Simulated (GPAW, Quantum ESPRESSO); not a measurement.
# Core-hole calculation of the O K edge in IrO2 (P4_2/mnm), part 3 of 5

Do two independent programs agree on the O K edge of IrO2 (P4_2/mnm)? The same cell and functional are run with XSpectra and with GPAW.

Quantum ESPRESSO 7.5 and GPAW 26.7.0; core-hole supercells, plane-wave PAW PBE.

So far. Step 2 (The field without a hole (Quantum ESPRESSO)): The mesh shows no gap, so the system is treated as a metal and the core electron is put at the Fermi level (neutral cell). Step 3 (Spectrum without a core hole, O atom 3 (Quantum …): Main maxima below 24 eV (height): 0.3 eV (1.31), 3.8 eV (2.18), 11.0 eV (1.59), 13.2 eV (1.37), 14.3 eV (1.25) and 22.4 eV (0.70).

## Step 8: Spectrum with XCH, O atom 3 (Quantum ESPRESSO)

Level of this step: X-ray absorption near-edge structure, plane-wave PAW PBE, one-electron final states by a Lanczos continued fraction (Quantum ESPRESSO).

The Lanczos recursion gives the spectrum without computing empty bands; each polarisation needs a run of its own on the full k mesh. xe0 is set between filled and empty states, and states below it are cut, here at the Fermi level, which holds the excited electron. The file of filecore holds the core orbital, taken from the hole-free data set.

Contents of xspectra.in:

```
&input_xspectra
   calculation='xanes_dipole', edge='K'
   prefix='x', outdir='tmp', xiabs=2, xe0=11.7519
   xonly_plot=.false., x_save_file='xanes.sav'
   xniter=3000, xcheck_conv=20, xerror=0.005
   xcoordcrys=.false., xepsilon(1)=1, xepsilon(2)=0, xepsilon(3)=0
/
&plot
   xnepoint=413, xemin=-10, xemax=45, terminator=.true., cut_occ_states=.true.
   xgamma=0.4
/
&pseudos
   filecore='../O.wfc'
/
&cut_occ
   cut_desmooth=0.1, cut_stepl=0.05, cut_stepu=0.05, cut_ierror=1e-5
/
5 5 5 0 0 0
```

xspectra_1.in, as its differences from xspectra.in of step 8:

```diff
@@ -5,3 +5,3 @@
    xniter=3000, xcheck_conv=20, xerror=0.005
-   xcoordcrys=.false., xepsilon(1)=1, xepsilon(2)=0, xepsilon(3)=0
+   xcoordcrys=.false., xepsilon(1)=0, xepsilon(2)=0, xepsilon(3)=1
 /
```

On the command line:

```
$ OMP_NUM_THREADS=1 mpirun --oversubscribe --bind-to none -np 4 xspectra.x -nk 4 -in xspectra.in > xspectra.out
```

Numbers of over 12 decimals in the logs are rounded to 6 here.

The program printed:

```text
     [... banner and references ...]
Reading input_file

     calculation: xanes_dipole

     xepsilon  [cartesian coordinates]:   1.000000   0.000000   0.000000

     xonly_plot: FALSE
        => complete calculation: Lanczos + spectrum plot

     filecore (core-wavefunction file): ../O.wfc

     main plot parameters:
        cut_occ_states: TRUE
        gamma_mode:  constant
        -> using xgamma [eV]:  0.40
        xemin [eV]: -10.00
        xemax [eV]:  45.00
        xnepoint:  413
        xe0 [eV]:  11.751900 (energy zero read in input file)

     WARNING: variable ef_r is obsolete

                      Reading SCF save directory: x.save

     tmp/x.save/

     Exchange-correlation= PBE
                           (   1   4   3   4   0   0   0)

     G-vector sticks info

                           Getting the Fermi energy

     From SCF save directory:
        ehomo [eV]:   12.1158 (highest occupied level)
        elumo [eV]:   12.1183 (lowest occupied level)
        ef    [eV]:   12.1158

     -> ef (in eV) will be written in x_save_file

                           Energy zero of the spectrum

     -> ef will NOT be used as energy zero of the spectrum
       (because xe0 read in input file)

     G-vector sticks info

     bravais-lattice index     =            0
     lattice parameter (alat)  =      12.0398  a.u.
     unit-cell volume          =    1730.4541 (a.u.)^3
     number of atoms/cell      =           24
     number of atomic types    =            3
     number of electrons       =       169.00
     number of Kohn-Sham states=          105
     kinetic-energy cutoff     =      50.0000  Ry
     charge density cutoff     =     360.0000  Ry
     Exchange-correlation= PBE
                           (   1   4   3   4   0   0   0)

     celldm(1)=  12.039773  celldm(2)=   0.000000  celldm(3)=   0.000000
     celldm(4)=   0.000000  celldm(5)=   0.000000  celldm(6)=   0.000000

     crystal axes: (cart. coord. in units of alat)
               a(1) = (  -0.707107   0.707107   0.000000 )
               a(2) = (  -0.707107  -0.707107   0.000000 )
               a(3) = (   0.707107   0.000000   0.991528 )

     reciprocal axes: (cart. coord. in units 2 pi/alat)
               b(1) = ( -0.707107  0.707107  0.504272 )
               b(2) = ( -0.707107 -0.707107  0.504272 )
               b(3) = (  0.000000  0.000000  1.008544 )

     PseudoPot. #1 for Ir:     Pseudo is Projector augmented-wave + core cor, Zval =  9.0

     ../pp/O.pbe-n-kjpaw-1sch.UPF
     Pseudo is Projector augmented-wave + core cor, Zval =  7.0
     Shape of augmentation charge: PSQ
     Using radial grid of 1095 points,  4 beta functions with:
                l(1) =   0
                l(2) =   0
                l(3) =   1
                l(4) =   1
     Q(r) pseudized with 0 coefficients

     ../pp/O.pbe-n-kjpaw.UPF
     Pseudo is Projector augmented-wave + core cor, Zval =  6.0
     Shape of augmentation charge: PSQ
     Using radial grid of 1095 points,  4 beta functions with:
                l(1) =   0
                l(2) =   0
                l(3) =   1
                l(4) =   1
     Q(r) pseudized with 0 coefficients

     atomic species   valence    mass     pseudopotential
     Ir                9.00     1.00000     Ir( 1.00)
     O0                7.00     1.00000     O ( 1.00)
     O                 6.00     1.00000     O ( 1.00)

      4 Sym. Ops. (no inversion) found

   Cartesian axes

     site n.     atom                  positions (alat units)
         1        Ir     tau(   1) = (  -0.3535534  -0.3535534   0.2478821  )
         2        Ir     tau(   2) = (  -0.3535534   0.3535534   0.2478821  )
         3        Ir     tau(   3) = (  -0.3535534  -0.3535534   0.7436464  )
         4        Ir     tau(   4) = (  -0.3535534   0.3535534   0.7436464  )
         5        Ir     tau(   5) = (   0.0000000   0.0000000   0.0000000  )
         6        Ir     tau(   6) = (  -0.7071068   0.0000000   0.0000000  )
         7        Ir     tau(   7) = (   0.0000000   0.0000000   0.4957642  )
[...]
14        O      tau(  14) = (  -0.9246835  -0.2175768   0.0000000  )
[...]
22        O      tau(  22) = (  -0.4895300   0.2175768   0.0000000  )
        23        O      tau(  23) = (  -0.4895300  -0.4895300   0.4957642  )
        24        O      tau(  24) = (  -0.4895300   0.2175768   0.4957642  )

     number of k points=   125  Marzari-Vanderbilt smearing, width (Ry)=  0.0150

     Number of k-points >= 100: set verbosity='high' to print them.

     Dense  grid:   199677 G-vectors     FFT dimensions: (  80,  80,  90)

     Smooth grid:    82589 G-vectors     FFT dimensions: (  60,  60,  72)

     The potential is recalculated from file :
     tmp/x.save/charge-density

     Starting wfcs are  136 atomic wfcs
     Checking if some PAW data can be deallocated...

               Reading core wavefunction file for the absorbing atom

     ../O.wfc successfully read

                              Attributing the PAW radii
                     for the absorbing atom [units: Bohr radius]

        PAW proj 1: r_paw(l= 0)= 1.95  (1.5*r_cut)
        PAW proj 2: r_paw(l= 0)= 1.95  (1.5*r_cut)
        PAW proj 3: r_paw(l= 1)= 2.03  (1.5*r_cut)
        PAW proj 4: r_paw(l= 1)= 2.03  (1.5*r_cut)

        NB: The calculation will not necessary use all these r_paw values.
            - For a edge in the electric-dipole approximation,
              only the r_paw(l=1) values are used.
            - For a K edge in the electric-quadrupole approximation,
              only the r_paw(l=2) values are used.

            - For a L2 or L3 edge in the electric-quadrupole approximation,

              all projectors (s, p and d) are used.

                          Starting XANES calculation
                     in the electric dipole approximation

     Method of calculation based on the Lanczos recursion algorithm
        - STEP 1: Construction of a kpoint-dependent Lanczos basis,
          in which the Hamiltonian is tridiagonal (each 'iter'
          corresponds to the calculation of one more Lanczos vector)
        - STEP 2: Calculation of the cross-section as a continued fraction
          averaged over the k-points.

     ... Begin STEP 1 ...

        Radial transition matrix element(s) used in the calculation of the
        initial vector of the Lanczos basis (|tilde{phi}_abs> normalized)
        | For PAW proj. (l=1) #1: radial matrix element =   0.158955460
        | For PAW proj. (l=1) #2: radial matrix element =   0.203554481

NB: the    32 k-point are not all listed below because npool=  4
        |-------------------------------------------------------------
        ! k-point #     1:  ( 0.0000,  0.0000,  0.0000),  0.0160,   1
        |-------------------------------------------------------------
 okvan= T
        |   Norm of the initial Lanczos vector: 0.10980198E+00
        |   Estimated error at iter     20:   1.00551642
        |   Estimated error at iter     40:   0.75168419
        |   Estimated error at iter     60:   0.67011731
        |   Estimated error at iter     80:   0.41056335
        |   Estimated error at iter    100:   0.30108767
[...]
!   => CONVERGED at iter    440 with error=  0.00483414
        |-------------------------------------------------------------
        ! k-point #     2:  ( 0.0000,  0.0000,  0.2017),  0.0160,   1
        |-------------------------------------------------------------
 okvan= T
        |   Norm of the initial Lanczos vector: 0.10980129E+00
[...]
!   => CONVERGED at iter    540 with error=  0.00364950
        |-------------------------------------------------------------
     [... 29 further k-points ...]
        ! k-point #    32:  (-0.2828,  0.0000,  0.4034),  0.0160,   1
        |-------------------------------------------------------------
 okvan= T
        |   Norm of the initial Lanczos vector: 0.10980163E+00
[...]
|   Estimated error at iter    520:   0.00637601
        |   Estimated error at iter    540:   0.00573961
        |   Estimated error at iter    560:   0.00631080
        !   => CONVERGED at iter    580 with error=  0.00426200

     Results of STEP 1 successfully written in x_save_file
     x_save_file name:
     ->  xanes.sav
     x_save_file version:  2

     ... End STEP 1 ...

     ... Begin STEP 2 ...

     The spectrum is calculated using the following parameters:
        xe0 [eV]:   11.7519
        the occupied states are elimintate from the spectrum
        xemin [eV]: -10.00
        xemax [eV]:  45.00
        xnepoint:  413
        constant broadening parameter [eV]:    0.400
        Core level energy [eV]:  -543.1
         (from electron binding energy of neutral atoms in X-ray data booklet)

     Cross-section successfully written in xanes.dat

     ... End STEP 2 ...

                                END JOB XSpectra
```

It took 12 min on 4 MPI ranks of Arm Neoverse V1, shared host; peak memory 0.28 GiB; 46 min of CPU time.

The O K spectrum, O atom 3, excited-electron core hole (neutral cell) (energy from the energy zero of the input (xe0, at the border of filled and empty states); intensity scaled to a mean of 1 over the first 20 eV; the points at xe0, where the cut of filled states can leave a spike, are interpolated; polarised curves are means over the symmetry-equivalent atoms):

```csv
E (eV),isotropic,ε ⊥ c,ε ∥ c
-2.0,0.06,0.06,0.08
-1.4,0.09,0.08,0.11
-0.8,0.13,0.12,0.16
-0.2,0.27,0.26,0.28
0.4,0.46,0.44,0.49
1.0,0.76,0.57,1.13
1.6,1.58,1.06,2.62
2.2,2.15,1.49,3.46
2.8,2.21,1.79,3.03
3.4,1.85,1.64,2.25
4.0,1.13,1.09,1.22
4.6,0.66,0.65,0.67
5.2,0.45,0.47,0.41
5.8,0.37,0.37,0.39
6.4,0.44,0.42,0.49
7.0,0.70,0.64,0.80
7.6,1.04,0.95,1.22
8.2,1.47,1.34,1.73
8.8,1.69,1.50,2.09
9.4,1.66,1.39,2.19
10.0,1.63,1.36,2.16
10.6,1.44,1.27,1.78
11.2,1.19,1.13,1.32
11.8,0.99,1.03,0.91
12.4,1.16,1.38,0.71
13.0,1.33,1.68,0.61
13.6,1.04,1.30,0.53
14.2,1.02,1.29,0.47
14.8,0.83,1.03,0.44
15.4,0.66,0.76,0.44
16.0,0.55,0.62,0.43
16.6,0.52,0.55,0.47
17.2,0.50,0.44,0.60
17.8,0.47,0.35,0.70
18.4,0.44,0.32,0.68
19.0,0.40,0.31,0.57
19.6,0.40,0.38,0.45
20.2,0.51,0.55,0.44
20.8,0.57,0.68,0.36
21.4,0.64,0.80,0.34
22.0,0.80,1.01,0.40
22.6,0.67,0.79,0.43
23.2,0.61,0.70,0.42
23.8,0.59,0.63,0.51
24.4,0.55,0.51,0.62
25.0,0.60,0.53,0.75
25.6,0.78,0.75,0.85
26.2,0.83,0.85,0.78
26.8,0.72,0.74,0.67
27.4,0.56,0.54,0.61
28.0,0.57,0.47,0.76
28.6,0.64,0.51,0.90
29.2,0.73,0.56,1.05
29.8,0.72,0.61,0.95
30.4,0.66,0.56,0.88
31.0,0.74,0.59,1.05
31.6,0.90,0.65,1.39
```

Main maxima below 24 eV (height): 2.5 eV (2.22), 9.0 eV (1.70), 12.8 eV (1.37) and 22.0 eV (0.81). 

The total-energy difference is 538.54 eV. One term is added: -8.91 eV, since the hole is spin-paired here and a spin-polarised one costs that much less in the free atom (computed apart). The photon energy is then 529.63 eV. The functional leaves an error of a few eV in such absolute values.

## Step 9: Another broadening

The final state's lifetime shortens with energy, so measured features broaden above the edge; the saved Lanczos coefficients are redrawn with a width that grows.

Contents of xspectra_plot.in:

```
&input_xspectra
   calculation='xanes_dipole', edge='K'
   prefix='x', outdir='tmp', xiabs=2, xe0=11.7519
   xonly_plot=.true., x_save_file='xanes.sav'
   xniter=3000, xcheck_conv=20, xerror=0.005
   xcoordcrys=.false., xepsilon(1)=1, xepsilon(2)=0, xepsilon(3)=0
/
&plot
   xnepoint=413, xemin=-10, xemax=45, terminator=.true., cut_occ_states=.true.
   gamma_mode='variable', gamma_energy(1)=4, gamma_energy(2)=25, gamma_value(1)=0.3, gamma_value(2)=2.5
/
&pseudos
   filecore='../O.wfc'
/
&cut_occ
   cut_desmooth=0.1, cut_stepl=0.05, cut_stepu=0.05, cut_ierror=1e-5
/
5 5 5 0 0 0
```

On the command line:

```
$ OMP_NUM_THREADS=1 xspectra.x -in xspectra_plot.in > xspectra_plot.out
```

The program printed:

```text
     [... banner and references ...]
Reading input_file
     -------------------------------------------------------------------------

     calculation: xanes_dipole

     xonly_plot: TRUE
        => only the spectrum plot

     main plot parameters:
        cut_occ_states: TRUE
        gamma_mode:  variable
        -> first, constant up to point ( 4.00, 0.30) [eV]
        -> then, linear up to point (25.00, 2.50) [eV]
        -> finally, constant up to xemax
        xemin [eV]: -10.00
        xemax [eV]:  45.00
        xnepoint:  413
[...]
xemin [eV]: -10.00
        xemax [eV]:  45.00
        xnepoint:  413
        energy-dependent broadening parameter:
         -> first, constant up to point ( 4.00, 0.30) [eV]
         -> then, linear up to point (25.00, 2.50) [eV]
         -> finally, constant up to xemax
        Core level energy [eV]:  -543.1
         (from electron binding energy of neutral atoms in X-ray data booklet)

     Cross-section successfully written in xanes.dat

     -------------------------------------------------------------------------
                                END JOB XSpectra
     -------------------------------------------------------------------------
[key lines of the parts left out:]
Fermi level [eV]:  12.1158
```

Wall time 4.4 s (1 MPI rank); peak memory 0.04 GiB.

With a Lorentzian half width 0.3 eV up to 4 eV, rising linearly to 2.5 eV at 25 eV, the maxima are 2.5 eV (2.34) and 9.1 eV (1.49).

## Step 10: Ground state of the crystal (GPAW)

The second program starts from its own ground state, on the same cell and functional.

Contents of scf.py:

```python
import numpy as np
from ase import Atoms
from ase.parallel import parprint, paropen
from gpaw import GPAW, PW, FermiDirac, Mixer, MixerDif, setup_paths
from gpaw.test import gen
setup_paths.insert(0, '.')
gen('O', name='nch1s', xcname='PBE', corehole=(1, 0, 0), write_xml=True)
from gpaw.mpi import world
world.barrier()

atoms = Atoms('Ir2O4',
    cell=[[4.5051, 0, 0],
     [0, 4.5051, 0],
     [0, 0, 3.1586]],
    scaled_positions=[[0.5, 0.5, 0.5],
     [0, 0, 0],
     [0.8077, 0.1923, 0.5],
     [0.6923, 0.6923, 0],
     [0.1923, 0.8077, 0.5],
     [0.3077, 0.3077, 0]],
    pbc=True)
atoms.calc = calc = GPAW(legacy_gpaw=True, mode=PW(500, force_complex_dtype=True), xc='PBE', setups={2: 'nch1s'},
    kpts={'size': (6, 6, 8), 'gamma': True}, occupations=FermiDirac(0.05),
    charge=0, mixer=Mixer(0.1, 5, 50), maxiter=150,
    convergence={'density': 0.0001, 'eigenstates': 1e-6}, txt='scf.txt')
energy = atoms.get_potential_energy() + calc.get_reference_energy()
ef = calc.get_fermi_level()
out = dict(energy=energy, fermi=ef, forces=atoms.get_forces().tolist())
parprint(f'all-electron energy {energy:.4f} eV, Fermi level {ef:.4f} eV')
ev = np.array([[calc.get_eigenvalues(k, s) for k in range(len(calc.get_ibz_k_points()))] for s in range(calc.get_number_of_spins())])
out['homo'], out['lumo'], out['counts'] = ev[ev < ef].max(), ev[ev > ef].min(), sorted(set((ev < ef).sum((0, 2)).tolist()))
out['filled'] = (ev[:, 0] < ef).sum(1).tolist()
import json
with paropen('out.json', 'w') as f:
    json.dump(out, f)
```

On the command line:

```
$ OMP_NUM_THREADS=1 mpirun -n 4 gpaw python scf.py
```

The program printed:

```text
Input parameters:
  convergence: {density: 0.0001,
                eigenstates: 1e-06}
  kpts: {gamma: True,
         size: (6, 6, 8)}
  maxiter: 150
  mixer: {backend: pulay,
          beta: 0.1,
          method: separate,
          nmaxold: 5,
          weight: 50}
  mode: {ecut: 500.0,
         force_complex_dtype: True,
         name: pw}
  occupations: {fixmagmom: False,
                name: fermi-dirac,
[...]
2s(2) :    -0.880545     1.081993
*s    :     0.119455
2p(4) :    -0.331818     0.878848
*p    :     0.668182
*d    :     0.000000
--------------------------------

Diagonalizing with gridspacing h=0.050

state   all-electron     PAW
-------------------------------
2s:      -0.880545    -0.881653
2p:      -0.331818    -0.335594
*d:                    0.049820
*f:                    0.077145
-------------------------------
all-electron energy -977175.8686 eV, Fermi level 8.8588 eV
[key lines of the parts left out:]
Converged after 12 iterations.
Dipole moment: (0.000021, -0.000021, 0.000000) |e|*Ang
Free energy:    -42.771943
Fermi level: 8.85882
```

The mesh shows no gap, so the system is treated as a metal and the core electron is put at the Fermi level (neutral cell).

[end of part 3 of 5]

[Banner, clock and machine lines of the logs are left out without a mark of their own.]

[Logs are printed without paths, hosts, clocks, repeated set-up lines and the standing remarks that a program may print on its own settings, such as how far it seeks lower states.]

[Hosts, paths, dates, database ids (printed as entryN), source tags and the programs' standing remarks are cut or masked in the printed files.]

[Lists of maxima count a maximum above −3 eV only where it reaches 4 % of the highest in the window and stands out from its surroundings by 2 % of it (1.5 % where it reaches 55 %); shoulders and weaker maxima are passed over, and of the rest the first, up to two pre-edge ones and the few strongest are named.]
